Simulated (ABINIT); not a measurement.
# AgCl (Pm-3m): a self-consistent loop beyond G0W0, cycle by cycle, part 2 of 3

Aim: iterate the self-energy on AgCl (Pm-3m) and follow the gap from cycle to cycle.

ABINIT 10.8.3; LDA and many-body steps on it, plane waves. Known limits of the many-body steps: not at the basis limit; d shell near the gap, gap tends to lie low; no spin-orbit coupling; coarse k mesh.

So far. Step 5 (evGW0, cycle 1): Against G0W0 in ABINIT (4×4×4 mesh, 62 bands, screening to 130.6 eV, Godby-Needs plasmon pole), the gap moves by +0.349 eV. This first cycle still uses the starting levels; it takes the full correction, at all points of the mesh, and its linearised value is 1.704 eV. Step 6 (evGW0, cycle 2): Against the cycle before, the gap moves by −0.146 eV.

### 7. evGW0, cycle 3

Level of this step: evGW0 on LDA, plane waves, norm-conserving pseudopotentials (ABINIT).

run.abi reads:

```
acell 3*1.0 Angstrom
rprim 
  3.433973000000 0.000000000000 0.000000000000
  0.000000000000 3.433973000000 0.000000000000
  0.000000000000 0.000000000000 3.433973000000
ntypat 2
znucl 47 17
natom 2
typat 1 2
xred 
  0.000000000000 0.000000000000 0.000000000000
  0.500000000000 0.500000000000 0.500000000000
pp_dirpath "pseudos"
pseudos "Ag.upf, Cl.upf"
ecut 39
ngkpt 4 4 4
nshiftk 1
shiftk 0 0 0
kptopt 1
chksymbreak 0
istwfk *1
occopt 1
irdwfk 1
optdriver 4
nband 62
gwcalctyp 10
ecutsigx 39
symsigma 1
nkptgw 10
kptgw 
  0.0000000000 0.0000000000 0.0000000000
  0.2500000000 0.0000000000 0.0000000000
  0.5000000000 0.0000000000 0.0000000000
  0.2500000000 0.2500000000 0.0000000000
  0.5000000000 0.2500000000 0.0000000000
  0.5000000000 0.5000000000 0.0000000000
  0.2500000000 0.2500000000 0.2500000000
  0.5000000000 0.2500000000 0.2500000000
  0.5000000000 0.5000000000 0.2500000000
  0.5000000000 0.5000000000 0.5000000000
bdgw 
  6 32
  6 32
  6 32
  6 32
  6 32
  6 32
  6 32
  6 32
  6 32
  6 32
ecuteps 4.8
irdscr 1
ppmodel 1
irdqps 1
indata_prefix "in"
outdata_prefix "out"
tmpdata_prefix "tmp"
```

Command:

```
$ OMP_NUM_THREADS=1 mpirun -n 4 abinit run.abi > log
```

Output:

```text
.Version 10.8.3 of ABINIT. v10.8.2 released Aug 2026.

 Symmetries : space group Pm -3 m (#221); Bravais cP (primitive cubic)
[... echo of the input left out ...]
== DATASET  1 ==================================================================
-   mpi_nproc: 4, omp_nthreads: 1 (-1 if OMP is not activated)

--- !DatasetInfo
iteration_state: {dtset: 1, }
dimensions: {natom: 2, nkpt: 10, mband: 62, nsppol: 1, nspinor: 1, nspden: 1, mpw: 3197, }
cutoff_energies: {ecut:  39.0, pawecutdg:  -1.0, }
[...]
.  kptgw no:  3; Maximum DeltaE = (   0.044   0.005) for band index: 27
[...]
.  kptgw no:  9; Maximum DeltaE = (  -0.115  -0.001) for band index: 27
.  kptgw no: 10; Maximum DeltaE = (   0.052  -0.001) for band index: 22

== END DATASET(S) ==============================================================
================================================================================

 -outvars: echo values of variables after computation  --------
           etotal      0.0000000000E+00
            nband          62
             nkpt          10
          spgroup         221
 [... the other variables as echoed above ...]

 Calculation completed.
```

The job ended after 2.3 min (4 MPI ranks of Arm Neoverse V1, shared host; peak memory 1.8 GiB; 9 min of CPU time).

This step gave:

- quasiparticle gap on the mesh: 1.921 eV
- gap of the density functional on the mesh: 0.2732 eV
- k of the valence top: 0.5, 0, 0
- k of the conduction bottom: 0, 0, 0
- least direct quasiparticle gap on the computed points: 3.501 eV

Against the cycle before, the gap moves by +0.014 eV.

### 8. evGW0, cycle 4

run.abi is that of step 7.

Output:

```text
.Version 10.8.3 of ABINIT. v10.8.2 released Aug 2026.

 Symmetries : space group Pm -3 m (#221); Bravais cP (primitive cubic)
[... echo of the input left out ...]
== DATASET  1 ==================================================================
-   mpi_nproc: 4, omp_nthreads: 1 (-1 if OMP is not activated)

--- !DatasetInfo
iteration_state: {dtset: 1, }
dimensions: {natom: 2, nkpt: 10, mband: 62, nsppol: 1, nspinor: 1, nspden: 1, mpw: 3197, }
cutoff_energies: {ecut:  39.0, pawecutdg:  -1.0, }
[...]
.  kptgw no:  3; Maximum DeltaE = (  -0.021   0.005) for band index: 27
[...]
.  kptgw no:  9; Maximum DeltaE = (  -0.003  -0.051) for band index: 27
.  kptgw no: 10; Maximum DeltaE = (  -0.040  -0.009) for band index: 26

== END DATASET(S) ==============================================================
================================================================================

 -outvars: echo values of variables after computation  --------
           etotal      0.0000000000E+00
            nband          62
             nkpt          10
          spgroup         221
 [... the other variables as echoed above ...]

 Calculation completed.
```

Wall time 2.3 min (4 MPI ranks); peak memory 1.8 GiB; 9.1 min of CPU time.

This step gave:

```
quasiparticle gap on the mesh                         : 1.92 eV
gap of the density functional on the mesh             : 0.2732 eV
k of the valence top                                  : 0.5, 0, 0
k of the conduction bottom                            : 0, 0, 0
least direct quasiparticle gap on the computed points : 3.498 eV
```

Against the cycle before, the gap moves by −0.001 eV.

### 9. Screening, 4×4×4 mesh, 62 bands, screening to 130.6 eV

This step: RPA screening on LDA, plane waves, norm-conserving pseudopotentials.

run.abi reads:

```
acell 3*1.0 Angstrom
rprim 
  3.433973000000 0.000000000000 0.000000000000
  0.000000000000 3.433973000000 0.000000000000
  0.000000000000 0.000000000000 3.433973000000
ntypat 2
znucl 47 17
natom 2
typat 1 2
xred 
  0.000000000000 0.000000000000 0.000000000000
  0.500000000000 0.500000000000 0.500000000000
pp_dirpath "pseudos"
pseudos "Ag.upf, Cl.upf"
ecut 39
ngkpt 4 4 4
nshiftk 1
shiftk 0 0 0
kptopt 1
chksymbreak 0
istwfk *1
occopt 1
irdwfk 1
optdriver 3
nband 62
ecuteps 4.8
inclvkb 2
awtr 1
symchi 1
gwcalctyp 10
mbpt_sciss 1.744 eV
nqptdm 1
qptdm 
  0 0 0
indata_prefix "in"
outdata_prefix "out"
tmpdata_prefix "tmp"
```

Output:

```text
.Version 10.8.3 of ABINIT. v10.8.2 released Aug 2026.

 Symmetries : space group Pm -3 m (#221); Bravais cP (primitive cubic)
[... echo of the input left out ...]
== DATASET  1 ==================================================================
-   mpi_nproc: 4, omp_nthreads: 1 (-1 if OMP is not activated)

--- !DatasetInfo
iteration_state: {dtset: 1, }
dimensions: {natom: 2, nkpt: 10, mband: 62, nsppol: 1, nspinor: 1, nspden: 1, mpw: 3197, }
cutoff_energies: {ecut:  39.0, pawecutdg:  -1.0, }
electrons: {nelect:   2.60000000E+01, charge:   0.00000000E+00, occopt:   1.00000000E+00, tsmear:   1.00000000E-02, }

 SCREENING: Calculation of the susceptibility and dielectric matrices

 Based on a program developped by R.W. Godby, V. Olevano, G. Onida, and L. Reining.
 Incorporated in ABINIT by V. Olevano, G.-M. Rignanese, and M. Torrent.
.Using double precision arithmetic ; gwpc =  8

[... cell and pseudopotentials left out ...]
--------------------------------------------------------------------------------

 ==== K-mesh for the wavefunctions ====
 Number of points in the irreducible wedge :    10
[... list of points left out ...]
 Together with 48 symmetry operations and time-reversal symmetry
 yields    64 points in the full Brillouin Zone.

 ==== Q-mesh for the screening function ====
 Number of points in the irreducible wedge :    10
[... list of points left out ...]
 Together with 48 symmetry operations and time-reversal symmetry
 yields    64 points in the full Brillouin Zone.

 setmesh: FFT mesh size selected  =    25x   25x   25
          total number of points  =        15625

 vcoul_init : cutoff-mode = AUXILIARY_FUNCTION
 q-points for optical limit:   1
     1)      0.000010    0.000020    0.000030

 Dielectric matrix will be calculated only for some
 selected q points provided by the user through the input variables
 nqptdm and qptdm

- screening: taking advantage of time-reversal symmetry
- Maximum band index for partially occupied states nbvw = 13
- Remaining bands to be divided among processors   nbcw = 49
- Number of bands treated by each node ~12

 rdqps: reading QP wavefunctions of the previous step
        looking for file in_QPS
 file not found, 1st iteration initialized with KS eigenelements

 screening : performing a first self-consistency
 update of the energies in W by a scissor operator
 applying a scissor operator of [eV] :   1.744

 Number of electrons calculated from density =   26.0000; Expected =   26.0000
 average of density, n =  0.095145
 r_s =    1.3589
 omega_plasma =   29.7542 [eV]

 calculating chi0 at frequencies [eV] :
  1    0.000000E+00    0.000000E+00
  2    0.000000E+00    2.975423E+01

--------------------------------------------------------------------------------
  q-point number  1        q = ( 0.000000, 0.000000, 0.000000) [r.l.u.]
--------------------------------------------------------------------------------
[... chi0 elements left out ...]
 For q-point:  0.000010 0.000020 0.000030
  dielectric constant =   6.0796
  dielectric constant without local fields =   6.4253

  Average fulfillment of the sum rule on Im[epsilon] for q-point    1 :     51.25  [%]
[... wings left out ...]
== END DATASET(S) ==============================================================
================================================================================

 -outvars: echo values of variables after computation  --------
           etotal      0.0000000000E+00
            nband          62
             nkpt          10
          spgroup         221
 [... the other variables as echoed above ...]

 Calculation completed.
```

Wall time 4.7 s (4 MPI ranks); peak memory 0.47 GiB; 18 s of CPU time.

Numbers from this step:

```
ε∞ with local fields, on this mesh, along the program's q direction : 6.080
the same without local fields                                       : 6.425
plasma frequency                                                    : 29.75 eV
plane waves in the screening matrix                                 : 147
```

This screening uses the functional's bands under a rigid shift, the mean opening of the cycle before.

### 10. Screening, 4×4×4 mesh, 62 bands, screening to 130.6 eV

This step: RPA screening on LDA from quasiparticle energies, plane waves, norm-conserving pseudopotentials.

Edit run.abi of step 9 so:

```diff
@@ -29,7 +29,15 @@
 symchi 1
+irdqps 1
 gwcalctyp 10
-mbpt_sciss 1.744 eV
-nqptdm 1
+nqptdm 9
 qptdm 
-  0 0 0
+  0.2500000000 0.0000000000 0.0000000000
+  0.5000000000 0.0000000000 0.0000000000
+  0.2500000000 0.2500000000 0.0000000000
+  0.5000000000 0.2500000000 0.0000000000
+  0.5000000000 0.5000000000 0.0000000000
+  0.2500000000 0.2500000000 0.2500000000
+  0.5000000000 0.2500000000 0.2500000000
+  0.5000000000 0.5000000000 0.2500000000
+  0.5000000000 0.5000000000 0.5000000000
 indata_prefix "in"
```

mrgscr.stdin reads:

```
2
merged
q0_SCR
out_SCR
1
```

Command:

```
$ OMP_NUM_THREADS=1 mpirun -n 4 abinit run.abi > log; mrgscr < mrgscr.stdin
```

Output:

```text
.Version 10.8.3 of ABINIT. v10.8.2 released Aug 2026.

 Symmetries : space group Pm -3 m (#221); Bravais cP (primitive cubic)
[... echo of the input left out ...]
== DATASET  1 ==================================================================
-   mpi_nproc: 4, omp_nthreads: 1 (-1 if OMP is not activated)

--- !DatasetInfo
iteration_state: {dtset: 1, }
dimensions: {natom: 2, nkpt: 10, mband: 62, nsppol: 1, nspinor: 1, nspden: 1, mpw: 3197, }
cutoff_energies: {ecut:  39.0, pawecutdg:  -1.0, }
[...]
q-point number  1        q = ( 0.250000, 0.000000, 0.000000) [r.l.u.]
--------------------------------------------------------------------------------
[... chi0 elements left out ...]
  Average fulfillment of the sum rule on Im[epsilon] for q-point    2 :     71.40  [%]

--------------------------------------------------------------------------------
  q-point number  2        q = ( 0.500000, 0.000000, 0.000000) [r.l.u.]
--------------------------------------------------------------------------------
[... chi0 elements left out ...]
  Average fulfillment of the sum rule on Im[epsilon] for q-point    3 :     63.05  [%]

 [... 7 further q-points ...]
```

Run time: 13 s. Hardware: 4 MPI ranks; peak memory 0.57 GiB; 50 s of CPU time.

This step gave:

- plasma frequency: 29.75 eV
- plane waves in the screening matrix: 147

This screening reads the quasiparticle levels of the cycle before.

### 11. evGW, cycle 1

This step: evGW on LDA, plane waves, norm-conserving pseudopotentials.

Edit run.abi of step 10 so:

```diff
@@ -23,12 +23,10 @@
 irdwfk 1
-optdriver 3
+optdriver 4
 nband 62
-ecuteps 4.8
-inclvkb 2
-awtr 1
-symchi 1
-irdqps 1
 gwcalctyp 10
-nqptdm 9
-qptdm 
+ecutsigx 39
+symsigma 1
+nkptgw 10
+kptgw 
+  0.0000000000 0.0000000000 0.0000000000
   0.2500000000 0.0000000000 0.0000000000
@@ -42,2 +40,17 @@
   0.5000000000 0.5000000000 0.5000000000
+bdgw 
+  6 32
+  6 32
+  6 32
+  6 32
+  6 32
+  6 32
+  6 32
+  6 32
+  6 32
+  6 32
+ecuteps 4.8
+irdscr 1
+ppmodel 1
+irdqps 1
 indata_prefix "in"
```

Command:

```
$ OMP_NUM_THREADS=1 mpirun -n 4 abinit run.abi > log
```

Output:

```text
.Version 10.8.3 of ABINIT. v10.8.2 released Aug 2026.

 Symmetries : space group Pm -3 m (#221); Bravais cP (primitive cubic)
[... echo of the input left out ...]
== DATASET  1 ==================================================================
-   mpi_nproc: 4, omp_nthreads: 1 (-1 if OMP is not activated)

--- !DatasetInfo
iteration_state: {dtset: 1, }
dimensions: {natom: 2, nkpt: 10, mband: 62, nsppol: 1, nspinor: 1, nspden: 1, mpw: 3197, }
cutoff_energies: {ecut:  39.0, pawecutdg:  -1.0, }
[...]
.  kptgw no:  3; Maximum DeltaE = (   0.499  -0.005) for band index: 27
[...]
.  kptgw no:  9; Maximum DeltaE = (   0.562  -0.006) for band index: 27
.  kptgw no: 10; Maximum DeltaE = (   0.346   0.012) for band index: 22

== END DATASET(S) ==============================================================
================================================================================

 -outvars: echo values of variables after computation  --------
           etotal      0.0000000000E+00
            nband          62
             nkpt          10
          spgroup         221
 [... the other variables as echoed above ...]

 Calculation completed.
```

Run time: 2.3 min. Hardware: 4 MPI ranks; peak memory 1.8 GiB.

Numbers from this step:

```yaml
quasiparticle_gap_on_the_mesh: 2.308 eV
gap_of_the_density_functional_on_the_mesh: 0.2732 eV
k_of_the_valence_top: 0.5, 0, 0
k_of_the_conduction_bottom: 0, 0, 0
least_direct_quasiparticle_gap_on_the_computed_points: 3.886 eV
```

Against G0W0 in ABINIT (4×4×4 mesh, 62 bands, screening to 130.6 eV, Godby-Needs plasmon pole), the gap moves by +0.604 eV.

### 12. Screening, 4×4×4 mesh, 62 bands, screening to 130.6 eV

This step: RPA screening on LDA, plane waves, norm-conserving pseudopotentials.

run.abi reads:

```
acell 3*1.0 Angstrom
rprim 
  3.433973000000 0.000000000000 0.000000000000
  0.000000000000 3.433973000000 0.000000000000
  0.000000000000 0.000000000000 3.433973000000
ntypat 2
znucl 47 17
natom 2
typat 1 2
xred 
  0.000000000000 0.000000000000 0.000000000000
  0.500000000000 0.500000000000 0.500000000000
pp_dirpath "pseudos"
pseudos "Ag.upf, Cl.upf"
ecut 39
ngkpt 4 4 4
nshiftk 1
shiftk 0 0 0
kptopt 1
chksymbreak 0
istwfk *1
occopt 1
irdwfk 1
optdriver 3
nband 62
ecuteps 4.8
inclvkb 2
awtr 1
symchi 1
gwcalctyp 10
mbpt_sciss 2.177 eV
nqptdm 1
qptdm 
  0 0 0
indata_prefix "in"
outdata_prefix "out"
tmpdata_prefix "tmp"
```

Output:

```text
.Version 10.8.3 of ABINIT. v10.8.2 released Aug 2026.

 Symmetries : space group Pm -3 m (#221); Bravais cP (primitive cubic)
[... echo of the input left out ...]
== DATASET  1 ==================================================================
-   mpi_nproc: 4, omp_nthreads: 1 (-1 if OMP is not activated)

--- !DatasetInfo
iteration_state: {dtset: 1, }
dimensions: {natom: 2, nkpt: 10, mband: 62, nsppol: 1, nspinor: 1, nspden: 1, mpw: 3197, }
cutoff_energies: {ecut:  39.0, pawecutdg:  -1.0, }
[...]
[... chi0 elements left out ...]
 For q-point:  0.000010 0.000020 0.000030
  dielectric constant =   5.7528
  dielectric constant without local fields =   6.0804

  Average fulfillment of the sum rule on Im[epsilon] for q-point    1 :     51.91  [%]
[... wings left out ...]
== END DATASET(S) ==============================================================
================================================================================

 -outvars: echo values of variables after computation  --------
           etotal      0.0000000000E+00
            nband          62
             nkpt          10
          spgroup         221
 [... the other variables as echoed above ...]

 Calculation completed.
```

Run time: 4.7 s. Hardware: 4 MPI ranks; peak memory 0.47 GiB; 19 s of CPU time.

This step gave:

```yaml
eps_infinity_with_local_fields_on_this_mesh_along_the_program_s_q_direction: 5.753
the_same_without_local_fields: 6.080
plasma_frequency: 29.75 eV
plane_waves_in_the_screening_matrix: 147
```

This screening uses the functional's bands under a rigid shift, the mean opening of the cycle before.

### 13. Screening, 4×4×4 mesh, 62 bands, screening to 130.6 eV

This step: RPA screening on LDA from quasiparticle energies, plane waves, norm-conserving pseudopotentials.

Edit run.abi of step 12 so:

```diff
@@ -29,7 +29,15 @@
 symchi 1
+irdqps 1
 gwcalctyp 10
-mbpt_sciss 2.177 eV
-nqptdm 1
+nqptdm 9
 qptdm 
-  0 0 0
+  0.2500000000 0.0000000000 0.0000000000
+  0.5000000000 0.0000000000 0.0000000000
+  0.2500000000 0.2500000000 0.0000000000
+  0.5000000000 0.2500000000 0.0000000000
+  0.5000000000 0.5000000000 0.0000000000
+  0.2500000000 0.2500000000 0.2500000000
+  0.5000000000 0.2500000000 0.2500000000
+  0.5000000000 0.5000000000 0.2500000000
+  0.5000000000 0.5000000000 0.5000000000
 indata_prefix "in"
```

mrgscr.stdin is that of step 10.

Command:

```
$ OMP_NUM_THREADS=1 mpirun -n 4 abinit run.abi > log; mrgscr < mrgscr.stdin
```

Output:

```text
.Version 10.8.3 of ABINIT. v10.8.2 released Aug 2026.

 Symmetries : space group Pm -3 m (#221); Bravais cP (primitive cubic)
[... echo of the input left out ...]
== DATASET  1 ==================================================================
-   mpi_nproc: 4, omp_nthreads: 1 (-1 if OMP is not activated)

--- !DatasetInfo
iteration_state: {dtset: 1, }
dimensions: {natom: 2, nkpt: 10, mband: 62, nsppol: 1, nspinor: 1, nspden: 1, mpw: 3197, }
cutoff_energies: {ecut:  39.0, pawecutdg:  -1.0, }
[...]
q-point number  1        q = ( 0.250000, 0.000000, 0.000000) [r.l.u.]
--------------------------------------------------------------------------------
[... chi0 elements left out ...]
  Average fulfillment of the sum rule on Im[epsilon] for q-point    2 :     73.40  [%]

--------------------------------------------------------------------------------
  q-point number  2        q = ( 0.500000, 0.000000, 0.000000) [r.l.u.]
--------------------------------------------------------------------------------
[... chi0 elements left out ...]
  Average fulfillment of the sum rule on Im[epsilon] for q-point    3 :     64.52  [%]

 [... 7 further q-points ...]
```

The job ended after 13 s (4 MPI ranks; peak memory 0.57 GiB).

This step gave:

- plasma frequency: 29.75 eV
- plane waves in the screening matrix: 147

This screening reads the quasiparticle levels of the cycle before.

### 14. evGW, cycle 2

This step: evGW on LDA, plane waves, norm-conserving pseudopotentials.

Edit run.abi of step 13 so:

```diff
@@ -23,12 +23,10 @@
 irdwfk 1
-optdriver 3
+optdriver 4
 nband 62
-ecuteps 4.8
-inclvkb 2
-awtr 1
-symchi 1
-irdqps 1
 gwcalctyp 10
-nqptdm 9
-qptdm 
+ecutsigx 39
+symsigma 1
+nkptgw 10
+kptgw 
+  0.0000000000 0.0000000000 0.0000000000
   0.2500000000 0.0000000000 0.0000000000
@@ -42,2 +40,17 @@
   0.5000000000 0.5000000000 0.5000000000
+bdgw 
+  6 32
+  6 32
+  6 32
+  6 32
+  6 32
+  6 32
+  6 32
+  6 32
+  6 32
+  6 32
+ecuteps 4.8
+irdscr 1
+ppmodel 1
+irdqps 1
 indata_prefix "in"
```

Command:

```
$ OMP_NUM_THREADS=1 mpirun -n 4 abinit run.abi > log
```

Output:

```text
.Version 10.8.3 of ABINIT. v10.8.2 released Aug 2026.

 Symmetries : space group Pm -3 m (#221); Bravais cP (primitive cubic)
[... echo of the input left out ...]
== DATASET  1 ==================================================================
-   mpi_nproc: 4, omp_nthreads: 1 (-1 if OMP is not activated)

--- !DatasetInfo
iteration_state: {dtset: 1, }
dimensions: {natom: 2, nkpt: 10, mband: 62, nsppol: 1, nspinor: 1, nspden: 1, mpw: 3197, }
cutoff_energies: {ecut:  39.0, pawecutdg:  -1.0, }
[...]
.  kptgw no:  3; Maximum DeltaE = (   0.040  -0.002) for band index: 26
[...]
.  kptgw no:  9; Maximum DeltaE = (   0.037  -0.012) for band index: 27
.  kptgw no: 10; Maximum DeltaE = (   0.051  -0.018) for band index: 26

== END DATASET(S) ==============================================================
================================================================================

 -outvars: echo values of variables after computation  --------
           etotal      0.0000000000E+00
            nband          62
             nkpt          10
          spgroup         221
 [... the other variables as echoed above ...]

 Calculation completed.
```

Wall time 2.3 min (4 MPI ranks); peak memory 1.8 GiB; 9.1 min of CPU time.

This step gave:

* quasiparticle gap on the mesh: 2.379 eV
* gap of the density functional on the mesh: 0.2732 eV
* k of the valence top: 0.5, 0, 0
* k of the conduction bottom: 0, 0, 0
* least direct quasiparticle gap on the computed points: 3.951 eV

Against the cycle before, the gap moves by +0.071 eV.

(Part 2 of 3 ends here.)

[Paths, hosts, dates, memory and timing lines, banners, echoed tables and standing remarks are left out of the program output.]

[Logs are printed without paths, hosts, clocks, repeated set-up lines and the standing remarks that a program may print on its own settings, such as how far it seeks lower states.]

[Runs of the session that timed out or met a known fault of the program may be left out.]

[Hosts, paths, dates, database ids (printed as entryN), source tags and the programs' standing remarks are cut or masked in the printed files.]

[G0W0 gaps are taken among the corrected bands and points alone; a level outside them can change the order at an edge.]

[Where the unnamed code stands beside ABINIT at settings called matched, ABINIT's density can come from a denser mesh and the files from another edition; pairs whose starting gaps differed by over 0.03 eV were left out, so agreement reads better than it is.]
